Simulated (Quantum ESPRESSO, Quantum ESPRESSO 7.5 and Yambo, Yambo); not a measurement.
# Beyond one shot: Mg2Ge (Fm-3m)

How far does self-consistency move the gap of Mg2Ge (Fm-3m)?

Calculated with Quantum ESPRESSO 7.5 and Yambo 5.3.0; PBE and many-body steps on it, plane waves.

The database entry behind the starting cell differs from later determinations by our own check (0.1 to 0.3 % short, probably kX units), so it need not match the best structure at ambient conditions.

## (1) Set-up

Symmetry: Fm-3m, No. 225, cubic system. Conventional cell: a = 6.378 Å, b = 6.378 Å, c = 6.378 Å, α = 90.00°, β = 90.00°, γ = 90.00°. Nearest to Mg lie 4 Ge at 2.76 Å. Ge has 8 Mg at 2.76 Å nearest. Farther neighbours are not listed.

The cell and positions come from the Crystallography Open Database and are kept as given unless a step says otherwise.

## (2) Empty states on the mesh, 4×4×4 mesh, 89 bands

This step: Quantum ESPRESSO 7.5; DFT, PBE, plane waves, norm-conserving pseudopotentials.

The sums over transitions need many empty states on a uniform mesh; this step solves for them.

Contents of pw.in:

```
&control
  calculation = 'nscf'
  prefix = 'x'
  outdir = 'o'
  pseudo_dir = 'pseudo'
/
&system
  ibrav = 0
  nat = 3
  ntyp = 2
  ecutwfc = 116.0
  nbnd = 89
  force_symmorphic = .true.
/
&electrons
  conv_thr = 1e-9
  electron_maxstep = 80
  diago_full_acc = .true.
  diago_thr_init = 5e-6
/
ATOMIC_SPECIES
  Mg 24.305 Mg.upf
  Ge 72.63 Ge.upf
CELL_PARAMETERS angstrom
  0.0000000000 3.1890000000 3.1890000000
  3.1890000000 0.0000000000 3.1890000000
  3.1890000000 3.1890000000 -0.0000000000
ATOMIC_POSITIONS crystal
  Mg 0.2500000000 0.2500000000 0.2500000000
  Mg 0.7500000000 0.7500000000 0.7500000000
  Ge 0.0000000000 0.0000000000 0.0000000000
K_POINTS automatic
  4 4 4 0 0 0
```

Started as:

```
$ OMP_NUM_THREADS=1 mpirun -n 4 pw.x -nk 4 -in pw.in > pw.out
```

Output:

```text
Program PWSCF v.7.5 starts

     This program is part of the open-source Quantum ESPRESSO suite
     for quantum simulation of materials; please cite
         "P. Giannozzi et al., J. Phys.:Condens. Matter 21 395502 (2009);
         "P. Giannozzi et al., J. Phys.:Condens. Matter 29 465901 (2017);
         "P. Giannozzi et al., J. Chem. Phys. 152 154105 (2020);
     in publications or presentations arising from this work. More details at

     Atomic positions and unit cell read from directory:
     o/x.save/

     Message from routine setup:
[...]
-155.2769-102.4054-102.4054-102.4054 -68.6285 -68.6285 -35.4012 -35.4009
[...]
51.2502  51.5717  51.5717  51.8001  51.9257  51.9257  52.5018  52.5018
    53.2276  53.7133  54.3447  55.1281  55.1281  55.8303  58.3829  59.1339
    59.1339

          k = 0.3536 0.0000 0.0000 (  9229 PWs)   bands (ev):

     [... further k-points ...]

     highest occupied, lowest unoccupied level (ev):     7.5212    7.6559

     XML data file, pseudopotentials, collected wavefunctions

=------------------------------------------------------------------------------=
   JOB DONE.
=------------------------------------------------------------------------------=
```

Run time: 11 s. Hardware: 4 MPI ranks of Arm Neoverse V1, shared host; peak memory 0.6 GiB; 43 s of CPU time.

Numbers from this step:

- gap: 0.1347 eV
- k of the valence top: 0, 0, 0
- k of the conduction bottom: 0, -0.5, -0.5
- least direct gap: 1.045 eV
- k points computed: 8
- lowest point of the top converged band, above the valence top: 50.9920 eV

On this mesh the gap is 0.135 eV.

The density comes from a self-consistent run that is not shown.

## (3) Conversion and set-up

This step: Yambo 5.3.0; conversion and set-up on PBE, plane waves, norm-conserving pseudopotentials.

The states are converted to the many-body program's format and the q mesh is built.

Started as:

```
$ (cd o/x.save; p2y > p2y.log; mv SAVE ../..); yambo > setup.log
```

Output:

```text
 Yambo, version 5.3.0

 [02] CORE Variables Setup
 =========================

  [02.01] Unit cells
  ==================

  Cell kind             :  FCC
  Atoms in the cell     :  Mg  Ge
  number of Mg atoms    :  2
  number of Ge atoms    :  1

  List of atomic masses
  Mass of Mg    :  24.30500
  Mass of Ge    :  72.63000

  List of atomic coordinates    : [cc]
  Mg1       :  3.013168  3.013168  3.013168  order 1
  Mg2       :  9.039505  9.039505  9.039505  order 2
  Ge1       :  0.000000  0.000000  0.000000  order 3

[...]
==========================================

 IBZ Q-points                                      :   8
 BZ  Q-points                                      :   64

 K/Q-points units:
 rlu = crystal or reduced units; cc = cartesian coordinates; iku = interal k-units

 Q [1]          [rlu]:  0.000000  0.000000  0.000000
 Q [2]          [rlu]: -0.35706E-16 -0.79505E-17  0.25000
 Q [3]          [rlu]:  0.15901E-16  0.15901E-16 -0.50000
[...]
Q [7]          [rlu]:  0.20865E-16 -0.50000     -0.50000
 Q [8]          [rlu]:  0.250000 -0.500000 -0.250000

  [03.01] X indexes
  =================

   [03.01.01] Sigma indexes
   ========================

 [06] Game Over & Game summary
```

## (4) G0W0

Now the one-shot GW correction: screening in the RPA, then the self-energy of the levels asked for.

This step: G0W0 on PBE, plane waves, norm-conserving pseudopotentials.

Contents of gw1.in:

```
HF_and_locXC
gw0
dyson
ppa
em1d
rim_cut
RandQpts= 1000000
RandGvec= 1 RL
EXXRLvcs= 116 Ry
VXCRLvcs= 464 Ry
Chimod= "HARTREE"
% BndsRnXp
 1 | 89 |
%
NGsBlkXp= 8.5 Ry
% LongDrXp
 1 | 1 | 1 |
%
% GbndRnge
 1 | 89 |
%
DysSolver= "n"
ExtendOut
PPAPntXp= 27.21138 eV
% QPkrange
 1 | 8 | 18 | 26 |
%
```

Started as:

```
$ OMP_NUM_THREADS=1 mpirun -n 4 yambo -F gw1.in -J gw1 -C gw1 > gw1.log
```

Output:

```text
 Yambo, version 5.3.0

 [02] CORE Variables Setup
 =========================

  [... cell, symmetries and grids as in the set-up ...]

  [02.05] Energies & Occupations
  ==============================

  [X] === General ===
  [X] Electronic Temperature                        :  0.000000  0.000000 [eV K]
  [X] Bosonic    Temperature                        :  0.000000  0.000000 [eV K]
  [X] Finite Temperature mode                       : no
  [X] El. density                                   :  0.64752E+24 [cm-3]
  [X] Fermi Level                                   :  7.521219 [eV]

  [X] === Gaps and Widths ===
  [X] Conduction Band Min                           :  0.134710 [eV]
  [X] Valence Band Max                              :  0.000000 [eV]
  [X] Filled Bands                                  :  21
  [X] Empty Bands                                   :   22   89
  [X] Direct Gap                                    :  1.045468 [eV]
  [X] Direct Gap localized at k                     :  1
  [X] Indirect Gap                                  :  0.134710 [eV]
  [X] Indirect Gap between kpts                     :   1   7
  [X] Last valence band width                       :  2.717375 [eV]
  [X] 1st conduction band width                     :  2.645847 [eV]

 [03] Transferred momenta grid and indexing
 ==========================================

 IBZ Q-points                                      :   8
 BZ  Q-points                                      :   64

 K/Q-points units:
 rlu = crystal or reduced units; cc = cartesian coordinates; iku = interal k-units

 Q [1]          [rlu]:  0.000000  0.000000  0.000000
 Q [2]          [rlu]: -0.35706E-16 -0.79505E-17  0.25000
 Q [3]          [rlu]:  0.15901E-16  0.15901E-16 -0.50000
 Q [4]          [rlu]: -0.10433E-16  0.25000      0.25000
 Q [5]          [rlu]: -0.12489E-16  0.25000      0.50000
 Q [6]          [rlu]:  0.13632E-16  0.25000     -0.25000
 Q [7]          [rlu]:  0.20865E-16 -0.50000     -0.50000
 Q [8]          [rlu]:  0.250000 -0.500000 -0.250000

 [04] Coloumb potential Random Integration (RIM)
 ===============================================

  [04.01] RIM initialization
  ==========================

  * Diagonal components only detected *

  8 x (sBL volume)        :  0.070837 [a.u.]
  sBZ random points       :  1000000
  Points outside the sBZ  :   7968281
  RL volume               :  0.566695 [a.u.]
  Integrated volume       :  0.568951 [a.u.]

  [04.02] RIM integrals
  =====================

  Gamma point sphere radius             :  0.075053 [a.u.]
  Points outside the sphere             :   800476
  [Int_sBZ(q=0) 1/q^2]*(Vol_sBZ)^(-1/3) =:  7.776341
                                 should be <:  7.795600

  Summary of Coulomb integrals for non-metallic bands |Q|[au] RIM/Bare

  Q [1] 0.100000E-4 0.997530 * Q [2] 0.225734 1.069186
  Q [4] 0.260655 1.068537 * Q [6] 0.368622 1.029949
  Q [5] 0.432248 1.023412 * Q [3] 0.451468 1.020404
  Q [7] 0.521311 1.016961 * Q [8] 0.582843 1.014075

 [05] Dipoles
 ============

  [05.01] Setup: observables and procedures
  =========================================

 [06] Dynamic Dielectric Matrix (PPA)
 ====================================

 [WR./gw1//ndb.pp]---------------------------------------------------------------
  Brillouin Zone Q/K grids (IBZ/BZ)                :    8   64    8   64
  RL vectors                                       :  10849 [WF]
  Coulomb cutoff potential                         : none
  Electronic Temperature                           :  0.000000 [K]
  Bosonic    Temperature                           :  0.000000 [K]
  PPA    diel. fun.  energies                      : Perdew, Burke & Ernzerhof(X)+Perdew, Burke & Ernzerhof(C)
  wavefunctions                                    : Perdew, Burke & Ernzerhof(X)+Perdew, Burke & Ernzerhof(C)
  Global Gauge                                     : length
  X matrix size                                    :  181
  X band range                                     :    1   89
  X e/h energy range                               : -1.000000 -1.000000 [eV]
  X Time ordering                                  : R
  X Hxc Kernel                                     : HARTREE
  X Drude frequency                                :  0.000000  0.000000
  X poles                                          :  100.0000 [o/o]
  RL vectors in the sum                            :  10849
  [r,Vnl] included                                 : yes
  Field direction                                  :  0.577350E-5  0.577350E-5  0.577350E-5
  BZ energy Double Grid                            : no
  BZ energy DbGd points                            : 0
  BZ Q point size factor                           : -1.000000
  X Optical Averaged directions                    : none

 [07] Local Exchange-Correlation + Non-Local Fock
 ================================================

 [VXC] Plane waves :   74129
 [EXS] Plane waves :   9305

 QP @ state[ 1 ] K range:   1   8
 QP @ state[ 1 ] b range:  18  26

 [xc] Functional : Perdew, Burke & Ernzerhof(X)+Perdew, Burke & Ernzerhof(C)
 [xc] LIBXC used to calculate xc functional
  PP Number of Atomic Species                      :  2
  NLCC RL compoments                               :   74129
  PP Number of Atomic Species                      :  2
  NLCC RL compoments                               :   74129

 [xc] E_xc :  -39.00945 [Ha]
      E_xc :  -78.01889 [Ry]

  Local XC kind (lXC) : Perdew, Burke & Ernzerhof(X)+Perdew, Burke & Ernzerhof(C)
  Non-Local XC kind (nlXC) : Hartree-Fock

  Corrections @ K [1] :  [eV]
 <18|nlXC|18> = -17.48127  0.13966E-16 <18|lXC|18> = -11.44478  0.23607E-16
 <19|nlXC|19> = -12.52081 -0.73163E-18 <19|lXC|19> = -11.37913  0.94469E-16
 <20|nlXC|20> = -12.52084  0.90113E-17 <20|lXC|20> = -11.37912  0.94486E-16
 <21|nlXC|21> = -12.52084  0.65107E-17 <21|lXC|21> = -11.37912 -0.18910E-15
 <22|nlXC|22> = -7.403139 -0.43963E-17 <22|lXC|22> = -11.24705  0.58564E-19
 <23|nlXC|23> = -5.742740 -0.36516E-17 <23|lXC|23> = -9.833156 -0.59030E-16
[...]
Corrections @ K [2] :  [eV]
[...]
Corrections @ K [3] :  [eV]
[...]
Corrections @ K [4] :  [eV]
[...]
Corrections @ K [5] :  [eV]
[...]
[... 2 further k-points ...]
  Corrections @ K [8] :  [eV]
[...]
<24|nlXC|24> = -5.804670 -0.84778E-17 <24|lXC|24> = -10.28920  0.77491E-17
 <25|nlXC|25> = -5.804084  0.35570E-17 <25|lXC|25> = -10.28920 -0.26379E-16
 <26|nlXC|26> = -4.501467 -0.14254E-17 <26|lXC|26> = -10.32012 -0.23658E-16

  [07.01] Hartree-Fock occupations report
  =======================================

  [Hartree-Fock] === General ===
  [Hartree-Fock] Electronic Temperature             :  0.000000  0.000000 [eV K]
  [Hartree-Fock] Bosonic    Temperature             :  0.000000  0.000000 [eV K]
  [Hartree-Fock] Finite Temperature mode            : no
  [Hartree-Fock] El. density                        :  0.64752E+24 [cm-3]
  [Hartree-Fock] Fermi Level                        :  7.521219 [eV]

  [Hartree-Fock] === Gaps and Widths ===
  [Hartree-Fock] Conduction Band Min                :  3.395368 [eV]
  [Hartree-Fock] Valence Band Max                   : -1.141721 [eV]
  [Hartree-Fock] Filled Bands                       :  21
  [Hartree-Fock] Empty Bands                        :   22   89
  [Hartree-Fock] Direct Gap                         :  6.031097 [eV]
  [Hartree-Fock] Direct Gap localized at k          :  1
  [Hartree-Fock] Indirect Gap                       :  4.537088 [eV]
  [Hartree-Fock] Indirect Gap between kpts          :   1   7
  [Hartree-Fock] Last valence band width            :  3.544969 [eV]
  [Hartree-Fock] 1st conduction band width          :  3.135370 [eV]

 [08] Dyson equation: Newton solver
 ==================================

  [08.01] G0W0 (W PPA)
  ====================

  [  GW  ] Bands range     :    1   89
  [GW/PPA] G damping       :  0.100000 [eV]

  QP @ state[ 1 ] K range:   1   8
  QP @ state[ 1 ] b range:  18  26

   Sc/G bands                                       :    1   89
   Sc/G damping                                     :  0.100000 ev
   Sc bands terminator                              : no
   Sx RL components                                 :   9305

   QP @ state[ 1 ] K range                          :   1   8
   QP @ state[ 1 ] b range                          :  18  26
   GF energies kind                                 : Perdew, Burke & Ernzerhof(X)+Perdew, Burke & Ernzerhof(C)
   GF WF`s kind                                     : Perdew, Burke & Ernzerhof(X)+Perdew, Burke & Ernzerhof(C)
   Xs energies kind                                 : Perdew, Burke & Ernzerhof(X)+Perdew, Burke & Ernzerhof(C)
   Xs WF`s kind                                     : Perdew, Burke & Ernzerhof(X)+Perdew, Burke & Ernzerhof(C)

 [11] Game Over & Game summary
```

Numbers from this step:

```yaml
g0w0_gap_on_the_mesh: 0.3775 eV
starting_gap_on_the_mesh: 0.1347 eV
k_of_the_valence_top: 0, 0, 0
k_of_the_conduction_bottom: 0, -0.5, -0.5
least_direct_g0w0_gap_on_the_computed_points: 1.596 eV
z_at_the_valence_top: 0.7762
z_at_the_conduction_bottom: 0.7880
```

The gap on the mesh goes from 0.13 eV to 0.38 eV, a correction of +0.24 eV.

## (5) evGW0, cycle 1

This step: evGW0 on PBE, plane waves, norm-conserving pseudopotentials.

gw2.in, as its differences from gw1.in of step 4:

```diff
@@ -27 +27,2 @@
 %
+GfnQPdb= "E < ./gw1/ndb.QP"
```

Started as:

```
$ OMP_NUM_THREADS=1 mpirun -n 4 yambo -F gw2.in -J gw2,gw1_W -C gw2 > gw2.log
```

Output:

```text
 Yambo, version 5.3.0

 [02] CORE Variables Setup
 =========================

  [... cell, symmetries and grids as in the set-up ...]

  [02.05] Energies & Occupations
  ==============================

  [X] === General ===
  [X] Electronic Temperature                        :  0.000000  0.000000 [eV K]
  [X] Bosonic    Temperature                        :  0.000000  0.000000 [eV K]
  [X] Finite Temperature mode                       : no
  [X] El. density                                   :  0.64752E+24 [cm-3]
  [X] Fermi Level                                   :  7.521219 [eV]

  [X] === Gaps and Widths ===
  [X] Conduction Band Min                           :  0.134710 [eV]
  [X] Valence Band Max                              :  0.000000 [eV]
  [X] Filled Bands                                  :  21
  [X] Empty Bands                                   :   22   89
  [X] Direct Gap                                    :  1.045468 [eV]
  [X] Direct Gap localized at k                     :  1
  [X] Indirect Gap                                  :  0.134710 [eV]
  [X] Indirect Gap between kpts                     :   1   7
  [X] Last valence band width                       :  2.717375 [eV]
  [X] 1st conduction band width                     :  2.645847 [eV]

 [03] Transferred momenta grid and indexing
 ==========================================

 IBZ Q-points                                      :   8
 BZ  Q-points                                      :   64

 K/Q-points units:
 rlu = crystal or reduced units; cc = cartesian coordinates; iku = interal k-units

 Q [1]          [rlu]:  0.000000  0.000000  0.000000
 Q [2]          [rlu]: -0.35706E-16 -0.79505E-17  0.25000
 Q [3]          [rlu]:  0.15901E-16  0.15901E-16 -0.50000
[...]
[G+QP] Indirect Gap                               :  0.377599 [eV]
  [G+QP] Indirect Gap between kpts                  :   1   7
  [G+QP] Last valence band width                    :  2.860968 [eV]
  [G+QP] 1st conduction band width                  :  2.715284 [eV]

  [coarse-grid] Minimum Bare Gap        [ev]:  0.134710
  [coarse-grid] Minimum Gap Correction  [ev]:  0.242888

  Eqp @ K [1]
  -157.8377 -106.6266 -106.6266 -106.6266  -73.9119  -73.9091  -41.7329  -41.7329
  -41.73287 -41.71954 -41.71954 -41.71954 -23.06417 -23.06417 -23.06417 -23.04666
   -23.0467     -9.49771      0.00000    -0.339978E-4 -0.135596E-3   1.59644      3.29087      3.29064
[...]
Eqp @ K [2]
[...]
Eqp @ K [3]
[...]
Eqp @ K [4]
[...]
Eqp @ K [5]
[...]
[... 2 further k-points ...]
  Eqp @ K [8]
[...]
12.98617  15.68428  15.68428  16.00737  16.95780  17.48501  17.68087  19.32287
   19.32287  19.59534  20.33872  20.33872  20.62586  25.86088  26.57032  26.57032

 [07] Dipoles
 ============

  [07.01] Setup: observables and procedures
  =========================================

 [08] Dynamic Dielectric Matrix (PPA)
 ====================================

   Sc/G bands                                       :    1   89
   Sc/G damping                                     :  0.100000 ev
   Sc bands terminator                              : no
   Sx RL components                                 :   9305

   QP @ state[ 1 ] K range                          :   1   8
   QP @ state[ 1 ] b range                          :  18  26
   GF energies kind                                 : Perdew, Burke & Ernzerhof(X)+Perdew, Burke & Ernzerhof(C)+ E < ./gw1/ndb.QP + @E Fit
   GF WF`s kind                                     : Perdew, Burke & Ernzerhof(X)+Perdew, Burke & Ernzerhof(C)
   Xs energies kind                                 : Perdew, Burke & Ernzerhof(X)+Perdew, Burke & Ernzerhof(C)
   Xs WF`s kind                                     : Perdew, Burke & Ernzerhof(X)+Perdew, Burke & Ernzerhof(C)

 [13] Game Over & Game summary
```

This step gave:

```yaml
quasiparticle_gap_on_the_mesh: 0.4048 eV
gap_of_the_density_functional_on_the_mesh: 0.1347 eV
k_of_the_valence_top: 0, 0, 0
k_of_the_conduction_bottom: 0, -0.5, -0.5
least_direct_quasiparticle_gap_on_the_computed_points: 1.654 eV
z_at_the_valence_top: 0.7787
z_at_the_conduction_bottom: 0.7931
```

Against G0W0 in Yambo (4×4×4 mesh, 89 bands, screening to 115.6 eV, Godby-Needs plasmon pole), the gap moves by +0.027 eV.

The program's own table gives 0.455 eV, which is too large where the input levels are shifted: this version takes Σc at the unshifted level E₀, yet steps from the shifted one. The value above is the Newton step from E₀, E₀ + Z(Σc + Σx − Vxc), rebuilt from the printed columns.

## (6) evGW0, cycle 2

The corrected levels of the last cycle go back in.

gw3.in, as its differences from gw2.in of step 5:

```diff
@@ -27,2 +27,2 @@
 %
-GfnQPdb= "E < ./gw1/ndb.QP"
+GfnQPdb= "E < ./gw2_fix/ndb.QP"
```

Started as:

```
$ OMP_NUM_THREADS=1 mpirun -n 4 yambo -F gw3.in -J gw3,gw1_W -C gw3 > gw3.log
```

Output:

```text
 Yambo, version 5.3.0

 [02] CORE Variables Setup
 =========================

  [... cell, symmetries and grids as in the set-up ...]

  [02.05] Energies & Occupations
  ==============================

  [X] === General ===
  [X] Electronic Temperature                        :  0.000000  0.000000 [eV K]
  [X] Bosonic    Temperature                        :  0.000000  0.000000 [eV K]
  [X] Finite Temperature mode                       : no
  [X] El. density                                   :  0.64752E+24 [cm-3]
[...]
Sx RL components                                 :   9305

   QP @ state[ 1 ] K range                          :   1   8
   QP @ state[ 1 ] b range                          :  18  26
   GF energies kind                                 : Perdew, Burke & Ernzerhof(X)+Perdew, Burke & Ernzerhof(C)+ E < ./gw1/ndb.QP + @E Fit+ E < ./gw2_fix/
   GF WF`s kind                                     : Perdew, Burke & Ernzerhof(X)+Perdew, Burke & Ernzerhof(C)
   Xs energies kind                                 : Perdew, Burke & Ernzerhof(X)+Perdew, Burke & Ernzerhof(C)
   Xs WF`s kind                                     : Perdew, Burke & Ernzerhof(X)+Perdew, Burke & Ernzerhof(C)

 [13] Game Over & Game summary
```

This step gave:

* quasiparticle gap on the mesh: 0.4077 eV
* gap of the density functional on the mesh: 0.1347 eV
* k of the valence top: 0, 0, 0
* k of the conduction bottom: 0, -0.5, -0.5
* least direct quasiparticle gap on the computed points: 1.661 eV

Against the cycle before, the gap moves by +0.003 eV.

The program's own table gives 0.463 eV, which is too large where the input levels are shifted: this version takes Σc at the unshifted level E₀, yet steps from the shifted one. The value above is the Newton step from E₀, E₀ + Z(Σc + Σx − Vxc), rebuilt from the printed columns.

(Part 1 of 2 ends here.)

[Paths, hosts, dates, memory and timing lines, banners, echoed tables and standing remarks are left out of the program output.]

[Logs are printed without paths, hosts, clocks, repeated set-up lines and the standing remarks that a program may print on its own settings, such as how far it seeks lower states.]

[Runs of the session that timed out or met a known fault of the program may be left out.]

[Hosts, paths, dates, database ids (printed as entryN), source tags and the programs' standing remarks are cut or masked in the printed files.]
